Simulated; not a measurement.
# Collinear magnetic orders of MnNi3

A self-consistent run ends on one state, which hangs on the start. Several orders of MnNi3 are therefore started and their energies compared.

Main program and level: unnamed code; PBE; plane-wave spin-polarised DFT, collinear, PAW, self-consistent single point; PAW set soft_1.

## (1) The structure

The structure is cubic, space group Pm-3m (No. 221). Conventional cell: a = 3.593 Å, b = 3.593 Å, c = 3.593 Å, α = 90.00°, β = 90.00°, γ = 90.00°. Mn has 12 Ni at 2.54 Å nearest. Nearest to Ni lie 4 Mn at 2.54 Å and 8 Ni at 2.54 Å. Farther neighbours are not listed.

## (2) Run 1 (ferro ++++)

The first start has every moment pointing the same way.

File input.yaml:

```yaml
crystal:
  lattice:
    - [3.593, 0.0, 0.0]
    - [0.0, 3.593, 0.0]
    - [0.0, 0.0, 3.593]
  atoms:
    - { symbol: Mn, position: [0.0, 0.0, 0.0], spin: 3.5 }
    - { symbol: Ni, position: [0.0, 0.5, 0.5], spin: 1.0 }
    - { symbol: Ni, position: [0.5, 0.0, 0.5], spin: 1.0 }
    - { symbol: Ni, position: [0.5, 0.5, 0.0], spin: 1.0 }
magnetization:
  spin_polarized: true
kpoints:
  mp_grid: { grid: [8, 8, 8] }
hamiltonian:
  xc: pbe
  pseudopotentials: { kind: paw, paw: { folder: soft_1 } }
scf:
  occupations: { method: fermi_dirac, width: 0.05 }
  lower_state_search: "off"
checkpoint:
  write: ground.run
  compress: false
  write_wavefunctions: false
  write_every: 100000
output:
  write_density: true
  write_potential: true
  elf: true
  volumetric_format: npy
```

Command:

```bash
$ dft run input.yaml --threads 4 --pin off --max-ram 8192MiB --backend cpu --events-out ev --progress --plain --runs-dir out
```

Numbers of over 12 decimals in the logs are rounded to 6 here.

Output:

```text
Engine: dft, x86_64-unknown-linux-gnu
Pseudopotentials: kind: paw
Pseudopotential: Mn, paw, valence charge 15, recommended cutoff 420 eV (normal), soft_1/Mn.paw
Pseudopotential: Ni, paw, valence charge 18, recommended cutoff 420 eV (normal), soft_1/Ni.paw
Functional definition: PBE
  parameter kappa = 0.804
  parameter beta = 0.066725
  exchange = pbe_x(kappa = kappa, mu = beta*pi^2/3)
  correlation = pbe_c(beta = beta)
Crystal: 4 atoms, lattice volume = 46.384 Å³
Basis set: ecut = 420 eV, 925 PW (Γ)
Bands: 46, of which v1, the nominal top of the filled ones, is band 35 counted from 1 (34 counted from 0)
Symmetry: 48 space group operations
Space group: Pm-3m (ITA 221), of the structure as read, at distance tolerance 3.6e-5 Å
Magnetic group: BNS 221.92 (UNI 1594), of the structure as read, at distance tolerance 3.6e-5 Å
k-points: 35 of 512
Non-local potential: Mn, projectors of the file, l = 0: 3, l = 1: 2, l = 2: 3, l = 3: 1
Non-local potential: Ni, projectors of the file, l = 0: 3, l = 1: 2, l = 2: 3, l = 3: 1
PAW form: soft (Blöchl's): semilocal exchange-correlation on the pseudo side does not see the compensation charge
PAW one-centre angular grid: Mn, 590 points (default); XC on 64 Gauss nodes
PAW one-centre angular grid: Ni, 590 points (default); XC on 64 Gauss nodes
Initial density: superposition of atomic densities (chi_scale 0.1, normalization cell)
Starting moments: Σ|m| = 6.5 μB on 4 of 4 sites
Initial wavefunctions: pseudopotential atomic-orbital guess
Functional: x = pbe(κ = 0.804, μ = 0.219515), c = pbe(β = 0.066725)
SCF iter   1: F=—  HF=-21418.382996 eV  |F-HF|=—  |Δ(HF+E_count)|=         —  Δρ=9.91e-2 (↑6.45e-2 ↓9.91e-2)  dr2=6.58e0  dr2_m=1.61e0  M=4.388 μB ∫|m|=4.508 μB  β_m=0.30  ethr=3.10e-3  ⟨swp⟩=5.9  Hψ=10805  notcnv=0  defer=6
preconditioner: auto → Kerker (q_TF=auto, 2.915 Å⁻¹)  [metal: Δε(μ)=0.012 eV  Ē_g=9.260 eV  σ=0.050 eV  W_gap=0.06  n_scr=18 (ndim 8)  ℏωp=33.2 eV  f_vac=0.000  D(μ)=5.33/eV (n_scr^D=80)]
spin=Collinear: Kerker preconditioning applied to the charge; magnetization (m = ρ↑ − ρ↓) channel mixes plain (no charge-response kernel on spin).
SCF iter   2: F=—  HF=-21418.683447 eV  |F-HF|=—  |Δ(HF+E_count)|=   3.00e-1  Δρ=8.28e-2 (↑5.91e-2 ↓8.28e-2)  dr2=7.09e0  dr2_m=1.15e-1  M=5.367 μB ∫|m|=5.576 μB  β_m=0.30  ethr=3.10e-3  ⟨swp⟩=3.2  Hψ=6010  notcnv=0  defer=280
SCF iter   3: F=—  HF=-21418.318010 eV  |F-HF|=—  |Δ(HF+E_count)|=   3.65e-1  Δρ=2.01e-2 (↑2.01e-2 ↓1.86e-2)  dr2=4.64e-2  dr2_m=1.22e-1  M=5.082 μB ∫|m|=5.322 μB  β_m=0.30  ethr=3.10e-3  ⟨swp⟩=2.8  Hψ=4391  notcnv=0  defer=281
SCF iter   4: F=—  HF=-21418.362989 eV  |F-HF|=—  |Δ(HF+E_count)|=   4.50e-2  Δρ=1.79e-2 (↑1.15e-2 ↓1.79e-2)  dr2=2.89e-2  dr2_m=8.95e-2  M=5.007 μB ∫|m|=5.285 μB  β_m=0.30  ethr=6.73e-5  ⟨swp⟩=2.6  Hψ=6252  notcnv=0  defer=262
SCF iter   5: F=—  HF=-21418.398542 eV  |F-HF|=—  |Δ(HF+E_count)|=   3.56e-2  Δρ=1.08e-2 (↑1.08e-2 ↓7.33e-3)  dr2=1.44e-2  dr2_m=3.30e-2  M=5.050 μB ∫|m|=5.363 μB  β_m=0.30  ethr=4.19e-5  ⟨swp⟩=2.6  Hψ=5197  notcnv=0  defer=262
SCF iter   6: F=—  HF=-21418.414661 eV  |F-HF|=—  |Δ(HF+E_count)|=   1.61e-2  Δρ=7.85e-3 (↑7.85e-3 ↓7.08e-3)  dr2=5.12e-4  dr2_m=2.36e-2  M=5.020 μB ∫|m|=5.359 μB  β_m=0.30  ethr=2.09e-5  ⟨swp⟩=1.5  Hψ=3697  notcnv=0  defer=262
SCF iter   7: F=—  HF=-21418.425904 eV  |F-HF|=—  |Δ(HF+E_count)|=   1.12e-2  Δρ=7.50e-3 (↑5.57e-3 ↓7.50e-3)  dr2=4.03e-3  dr2_m=1.76e-2  M=4.990 μB ∫|m|=5.350 μB  β_m=0.30  ethr=7.42e-7  ⟨swp⟩=2.1  Hψ=5177  notcnv=0  defer=262
Mixer restart at iter 7: flushing history
spin-set hold released at iteration 7 (site moments contracting): the magnetisation degrees of freedom join the quasi-Newton model from the next iteration; the mixer history was flushed
SCF iter   8: F=—  HF=-21418.432435 eV  |F-HF|=—  |Δ(HF+E_count)|=   6.53e-3  Δρ=4.95e-3 (↑4.95e-3 ↓4.07e-3)  dr2=4.87e-4  dr2_m=8.49e-3  M=5.000 μB ∫|m|=5.375 μB  β_m=0.55  ethr=7.42e-7  ⟨swp⟩=2.0  Hψ=4989  notcnv=0  defer=262
SCF iter   9: F=—  HF=-21418.444419 eV  |F-HF|=—  |Δ(HF+E_count)|=   1.20e-2  Δρ=1.08e-2 (↑4.09e-3 ↓1.08e-2)  dr2=7.41e-2  dr2_m=9.54e-3  M=4.925 μB ∫|m|=5.330 μB  β_m=0.26  ethr=7.06e-7  ⟨swp⟩=2.5  Hψ=6149  notcnv=0  defer=262  recentre
SCF iter  10: F=—  HF=-21418.439894 eV  |F-HF|=—  |Δ(HF+E_count)|=   4.52e-3  Δρ=2.28e-3 (↑2.28e-3 ↓1.69e-3)  dr2=2.58e-4  dr2_m=1.59e-3  M=4.988 μB ∫|m|=5.396 μB  β_m=0.72  ethr=7.06e-7  ⟨swp⟩=2.2  Hψ=6082  notcnv=0  defer=262
SCF iter  11: F=—  HF=-21418.441430 eV  |F-HF|=—  |Δ(HF+E_count)|=   1.54e-3  Δρ=9.74e-4 (↑5.93e-4 ↓9.74e-4)  dr2=6.86e-4  dr2_m=9.49e-5  M=4.993 μB ∫|m|=5.425 μB  β_m=0.86  ethr=3.73e-7  ⟨swp⟩=2.0  Hψ=5244  notcnv=0  defer=262
SCF iter  12: F=—  HF=-21418.441418 eV  |F-HF|=—  |Δ(HF+E_count)|=   1.12e-5  Δρ=1.86e-4 (↑1.86e-4 ↓1.13e-4)  dr2=1.41e-5  dr2_m=6.50e-6  M=4.991 μB ∫|m|=5.423 μB  β_m=0.93  ethr=3.73e-7  ⟨swp⟩=1.3  Hψ=3334  notcnv=0  defer=262
SCF iter  13: F=—  HF=-21418.441402 eV  |F-HF|=—  |Δ(HF+E_count)|=   1.67e-5  Δρ=2.15e-4 (↑2.15e-4 ↓8.05e-5)  dr2=2.98e-5  dr2_m=2.28e-6  M=4.989 μB ∫|m|=5.422 μB  β_m=0.93  ethr=2.04e-8  ⟨swp⟩=2.1  Hψ=5267  notcnv=0  defer=262
SCF iter  14: F=—  HF=-21418.441398 eV  |F-HF|=—  |Δ(HF+E_count)|=   4.13e-6  Δρ=9.67e-5 (↑6.96e-5 ↓9.67e-5)  dr2=1.12e-5  dr2_m=3.68e-7  M=4.990 μB ∫|m|=5.423 μB  β_m=0.92  ethr=2.04e-8  ⟨swp⟩=2.0  Hψ=4393  notcnv=0  defer=262
SCF iter  15: F=—  HF=-21418.441397 eV  |F-HF|=—  |Δ(HF+E_count)|=   6.33e-7  Δρ=4.49e-5 (↑1.57e-5 ↓4.49e-5)  dr2=1.28e-6  dr2_m=1.34e-7  M=4.991 μB ∫|m|=5.424 μB  β_m=0.96  ethr=1.62e-8  ⟨swp⟩=1.0  Hψ=2968  notcnv=0  defer=262
iter 16 met the thresholds in force, and the SCF goes on: an eigenvalue changes by 0.88 meV, over its tolerance of 0.50 meV (output.eigenvalues, Limitations)
SCF iter  16: F=-21418.441397 eV  HF=-21418.441397 eV  |F-HF|=6.24e-8  |Δ(HF+E_count)|=   6.25e-8  Δρ=9.98e-6 (↑4.05e-6 ↓9.98e-6)  dr2=6.02e-8  dr2_m=6.91e-9  M=4.991 μB ∫|m|=5.424 μB  β_m=0.85  ethr=1.45e-10  ⟨swp⟩=7.4  Hψ=10951  notcnv=0
SCF iter  17: F=-21418.441397 eV  HF=-21418.441397 eV  |F-HF|=1.16e-10  |Δ(HF+E_count)|=   4.89e-9  Δρ=1.18e-6 (↑1.18e-6 ↓5.50e-7)  dr2=4.39e-10  dr2_m=2.09e-10  M=4.991 μB ∫|m|=5.424 μB  ethr=8.72e-11  ⟨swp⟩=1.2  Hψ=6979  notcnv=0
SCF 1 converged in 17 iterations: F = -21418.441397 eV  dr2 = 4.39e-10
  greatest PAW one-centre occupation: 1.001 electrons in one spin orbital (limit 2), on the Ni atom at site 3 (counted from 0), in its partial waves of l = 1
SCF converged after 17 iterations
an eigenvalue changed by more than its tolerance at an iteration that met the thresholds in force, so the SCF went on 1 time: the last check found none over its tolerance
Magnetization: 4.9910 μB (36.9955 up, 32.0045 down)
Absolute magnetization: 5.4277 μB (∫|ρ↑−ρ↓|, with the PAW one-centre terms)
Spin contamination: 0.1607 ħ² per cell (⟨S²⟩ above its minimum at these occupations)
Per-site moments (μB) at R_I (Å): [(3.241078, 1.048012), (0.595067, 1.048012), (0.595067, 1.048012), (0.595067, 1.048012)]
Free energy (F): -21418.441397 eV
Harris-Foulkes:  -21418.441397 eV  (|F-HF|=1.16e-10)
Internal energy: -21418.411268 eV  (E = F + TS)
E sigma→0 (E₀):  -21418.426332 eV
Entropy (-TS):   -0.030129 eV (-7.532 meV/atom)
Fermi energy:    17.046574 eV
--- Per-component energies (eV) ---
  E_band       = -1106.823167
  E_kinetic    = 1333.859111
  E_local      = -10470.436347  (includes V_loc(G=0)·N_el)
  E_nonlocal   = 105.476731
  E_hartree    = 5321.659162
  E_xc         = -447.192702
  E_vxc        = -575.639387  (∫ρ·V_xc dr)
  E_paw        = -6296.023407  (= ΣΔE_a)
  E_vpaw       = -2143.402541  (= ΣTr[D̂ρ^β])
  E_aug_tail   = 0.002676  (compensation charges beyond the density's cutoff)
  E_ewald      = -10965.756493
  E_smearing   = -0.030129  (= −TS)
  E_closure    = 0.000000  (closes the sum)
  Σ components = -21418.441397   (vs F -21418.441397, Δ=0.00e0)
--- Band table (eV; the first three rows and the last of 70) ---
  k-point 0 ↑: bands = [... 31 lower, 16.5913, 16.8088, 16.8088, 17.1571, 17.1571, 17.1571, 19.4662, 19.4662, ... 7 higher]
  k-point 1 ↑: bands = [... 31 lower, 16.5914, 16.7191, 16.7531, 16.8873, 16.8873, 17.1565, 18.5548, 20.0822, ... 7 higher]
  k-point 2 ↑: bands = [... 31 lower, 16.4617, 16.5160, 16.5160, 16.5918, 16.6230, 16.9471, 17.1551, 21.3711, ... 7 higher]
  k-point 34 ↓: bands = [... 31 lower, 16.9896, 17.3079, 17.3079, 17.3079, 18.6820, 18.6820, 18.6820, 19.4207, ... 7 higher]
```

Run time: 9.2 s. Hardware: 4 threads of Intel Xeon Platinum 8259CL at 2.50GHz (Skylake/Cascade Lake), shared host; peak memory 0.46 GiB.

Site moment by atom:

| atom | site moment (μB) |
| --- | --- |
| Mn1 | 3.24 |
| Ni2 | 0.60 |
| Ni3 | 0.60 |
| Ni4 | 0.60 |

The run ends ferromagnetic, with moments up to 3.24 μB.

Spin density in the ac plane at fractional y = 0.000, with atoms of Mn and Ni within 0.2 Å of it.

Values in e/Å³, 14 rows by 14 columns, each cell a mean:
```
4.7 2.9 1.1 0.3 0.1 0.0 0.0 0.0 0.0 0.0 0.1 0.4 1.4 3.4
1.8 1.2 0.5 0.2 0.1 0.0 0.0 0.0 0.0 0.0 0.1 0.2 0.6 1.4
0.5 0.4 0.2 0.1 0.0 0.0 0.0 0.0 0.0 0.0 0.0 0.1 0.2 0.4
0.1 0.1 0.1 0.0 0.0 0.0 0.0 0.0 0.0 0.0 0.0 0.0 0.1 0.1
0.0 0.0 0.0 0.0 0.0 0.0 0.1 0.3 0.1 0.0 0.0 0.0 0.0 0.0
0.0 0.0 0.0 0.0 0.0 0.1 0.7 1.2 0.5 0.1 0.0 0.0 0.0 0.0
0.0 0.0 0.0 0.0 0.1 0.4 1.5 2.4 1.2 0.3 0.0 0.0 0.0 0.0
0.0 0.0 0.0 0.0 0.0 0.2 0.8 1.5 0.7 0.1 0.0 0.0 0.0 0.0
0.0 0.0 0.0 0.0 0.0 0.0 0.2 0.4 0.1 0.0 0.0 0.0 0.0 0.0
0.1 0.1 0.0 0.0 0.0 0.0 0.0 0.1 0.0 0.0 0.0 0.0 0.1 0.1
0.4 0.3 0.2 0.1 0.0 0.0 0.0 0.0 0.0 0.0 0.0 0.1 0.2 0.3
1.5 1.0 0.4 0.2 0.0 0.0 0.0 0.0 0.0 0.0 0.1 0.2 0.5 1.1
4.1 2.6 1.0 0.3 0.1 0.0 0.0 0.0 0.0 0.0 0.1 0.4 1.2 2.9
6.6 4.1 1.5 0.4 0.1 0.0 0.0 0.0 0.0 0.0 0.1 0.5 1.8 4.7
```
Columns run along a (3.6 Å), rows up along c (3.6 Å). Atoms in or near the plane, at fractional coordinates: Mn at (0.00, 0.00), Ni at (0.50, 0.50).

Valence density in the ac plane at fractional y = 0.000, with atoms of Mn and Ni within 0.2 Å of it. It is the smooth field of the valence electrons, not physical close to the nuclei.

Ten steps, logarithmic in the rise over the least value, from '0' (0 e/Å³) to '9' (55 e/Å³), each cell a mean:
```
76410000000257
54310000000135
32100000000012
00000112110000
00001345421000
00002578741000
00003699852000
00002589741000
00001356531000
00000123210000
21100000000011
54210000000134
76410000000246
87520000000357
```
Columns run along a (3.6 Å), rows up along c (3.6 Å). Atoms in or near the plane, at fractional coordinates: Mn at (0.00, 0.00), Ni at (0.50, 0.50).

ELF in the ac plane at fractional y = 0.000, with atoms of Mn and Ni within 0.2 Å of it. It is the smooth field of the valence electrons, not physical close to the nuclei.

Ten even steps from '_' (0.16) to '@' (0.96), each cell a mean:
```
##**--..____......____..==**
====::____..........____::==
::..____..________________..
______..____________________
____..____..::--::______..__
......____--##%%**::____....
......____==@@@@%%--____....
......____--##@@##::____....
__....____..--==--..____..__
______..______________..____
..______..__________..____..
==--..____..........____::--
**++--____........____..==**
##**==..____......____::==##
```
Columns run along a (3.6 Å), rows up along c (3.6 Å). Atoms in or near the plane, at fractional coordinates: Mn at (0.00, 0.00), Ni at (0.50, 0.50).

## (3) Run 2 (antiferro q=(0,0,1/2) +−+−−++−)

Wavevectors q are in fractions of the reciprocal vectors of the first cell as typed.

Now an order with opposed moments, at the same cutoff and smearing.

This order needs a doubled cell of 8 atoms.

input.yaml, the sections that differ from step 2:

```yaml
crystal:
  lattice:
    - [3.593, 0.0, 0.0]
    - [0.0, 3.593, 0.0]
    - [0.0, 0.0, 7.186]
  atoms:
    - { symbol: Mn, position: [0.0, 0.0, 0.0], spin: 3.5 }
    - { symbol: Mn, position: [0.0, 0.0, 0.5], spin: -3.5 }
    - { symbol: Ni, position: [0.0, 0.5, 0.25], spin: 1.0 }
    - { symbol: Ni, position: [0.0, 0.5, 0.75], spin: -1.0 }
    - { symbol: Ni, position: [0.5, 0.0, 0.25], spin: -1.0 }
    - { symbol: Ni, position: [0.5, 0.0, 0.75], spin: 1.0 }
    - { symbol: Ni, position: [0.5, 0.5, 0.0], spin: 1.0 }
    - { symbol: Ni, position: [0.5, 0.5, 0.5], spin: -1.0 }
kpoints:
  mp_grid: { grid: [8, 8, 4] }
# magnetization, hamiltonian, scf, checkpoint: as in step 2
# output: removed
```

Output:

```text
[...]
Crystal: 8 atoms, lattice volume = 92.769 Å³
Basis set: ecut = 420 eV, 1809 PW (Γ)
Bands: 91, of which v1, the nominal top of the filled ones, is band 69 counted from 1 (68 counted from 0)
Symmetry: 8 space group operations
[...]
k-points: 45 of 256 (time reversal used)
[...]
Starting moments: Σ|m| = 13 μB on 8 of 8 sites
Starting magnetic order: antiferromagnet; a translation exchanges its spin sublattices: spin-degenerate at every k-point
[...]
SCF iter   1: F=—  HF=-42836.556425 eV  |F-HF|=—  |Δ(HF+E_count)|=         —  Δρ=9.97e-2 (↑9.97e-2 ↓9.97e-2)  dr2=1.72e1  dr2_m=4.86e0  M=0.000 μB ∫|m|=8.461 μB  β_m=0.30  ethr=3.10e-3  ⟨swp⟩=4.9  Hψ=13389  notcnv=0  defer=152
[...]
SCF iter  24: F=-42836.510884 eV  HF=-42836.510884 eV  |F-HF|=3.47e-8  |Δ(HF+E_count)|=   8.92e-9  Δρ=3.54e-6 (↑3.54e-6 ↓3.54e-6)  dr2=3.61e-8  dr2_m=1.19e-10  M=0.000 μB ∫|m|=7.548 μB  ethr=7.25e-11  ⟨swp⟩=2.1  Hψ=7603  notcnv=0
SCF 1 converged in 24 iterations: F = -42836.510884 eV  dr2 = 3.61e-8
[...]
SCF converged after 24 iterations
Magnetization: 0.0000 μB (69.0000 up, 69.0000 down)
Absolute magnetization: 7.6476 μB (∫|ρ↑−ρ↓|, with the PAW one-centre terms)
[...]
Per-site moments (μB) at R_I (Å): [(3.218006, 1.048012), (-3.218006, 1.048012), (-2.6480333087299387e-6, 1.048012), (2.648033308718856e-6, 1.048012), (2.6480333107261154e-6, 1.048012), (-2.6480333107361972e-6, 1.048012), (0.184060, 1.048012), (-0.184060, 1.048012)]
Free energy (F): -42836.510884 eV
[...]
Internal energy: -42836.394356 eV  (E = F + TS)
E sigma→0 (E₀):  -42836.452620 eV
Entropy (-TS):   -0.116528 eV (-14.566 meV/atom)
Fermi energy:    17.056061 eV
[...]
```

The job ended after 23 s (4 threads; peak memory 0.79 GiB; 74 s of CPU time).

Site moment by atom:

| atom | site moment (μB) |
| --- | --- |
| Mn1 | 3.22 |
| Mn2 | -3.22 |
| Ni3 | 0.00 |
| Ni4 | 0.00 |
| Ni5 | 0.00 |
| Ni6 | 0.00 |
| Ni7 | 0.18 |
| Ni8 | -0.18 |

The run ends antiferromagnetic, with moments up to 3.22 μB; some typed moments fell under 0.15 μB, 46.5 meV an atom above the first run in free energy.

## (4) Start 3: antiferro q=(0,0,1/2) +−+−+−+−

The density is converged from the given moments; the state reached depends on that start.

The cell is doubled to 8 atoms to hold this order.

Edit input.yaml of step 3 so:

```diff
@@ -10,4 +10,4 @@
     - { symbol: Ni, position: [0.0, 0.5, 0.75], spin: -1.0 }
-    - { symbol: Ni, position: [0.5, 0.0, 0.25], spin: -1.0 }
-    - { symbol: Ni, position: [0.5, 0.0, 0.75], spin: 1.0 }
+    - { symbol: Ni, position: [0.5, 0.0, 0.25], spin: 1.0 }
+    - { symbol: Ni, position: [0.5, 0.0, 0.75], spin: -1.0 }
     - { symbol: Ni, position: [0.5, 0.5, 0.0], spin: 1.0 }
```

Output:

```text
[...]
Crystal: 8 atoms, lattice volume = 92.769 Å³
Basis set: ecut = 420 eV, 1809 PW (Γ)
Bands: 91, of which v1, the nominal top of the filled ones, is band 69 counted from 1 (68 counted from 0)
Symmetry: 8 space group operations
[...]
k-points: 45 of 256 (time reversal used)
[...]
Starting moments: Σ|m| = 13 μB on 8 of 8 sites
[...]
Per-site moments (μB) at R_I (Å): [(3.218019, 1.048012), (-3.218019, 1.048012), (-3.849324378345491e-5, 1.048012), (3.849324378344874e-5, 1.048012), (-3.849324378354726e-5, 1.048012), (3.849324378354219e-5, 1.048012), (0.184036, 1.048012), (-0.184036, 1.048012)]
Free energy (F): -42836.510884 eV
[...]
Internal energy: -42836.394355 eV  (E = F + TS)
E sigma→0 (E₀):  -42836.452620 eV
Entropy (-TS):   -0.116528 eV (-14.566 meV/atom)
Fermi energy:    17.056120 eV
[...]
[key lines of the parts left out:]
SCF converged after 24 iterations
Magnetization: 0.0000 μB (69.0000 up, 69.0000 down)
```

The job ended after 25 s (4 threads; peak memory 0.76 GiB).

Site moment by atom:

| atom | site moment (μB) |
| --- | --- |
| Mn1 | 3.22 |
| Mn2 | -3.22 |
| Ni3 | 0.00 |
| Ni4 | 0.00 |
| Ni5 | 0.00 |
| Ni6 | 0.00 |
| Ni7 | 0.18 |
| Ni8 | -0.18 |

The run ends antiferromagnetic, with moments up to 3.22 μB; some typed moments fell under 0.15 μB, 46.5 meV an atom above the first run in free energy.

[end of part 1 of 2]

[Logs and program files are shortened in this print: banners, set-up blocks, solver, clock and traceback lines can be left out without a mark of their own.]

[Logs are printed without paths, hosts, clocks, repeated set-up lines and the standing remarks that a program may print on its own settings, such as how far it seeks lower states.]

[Hosts, paths, dates, database ids (printed as entryN), source tags and the programs' standing remarks are cut or masked in the printed files.]

[Where a cell is said to come from a database of computed structures, the database is the Materials Project.]
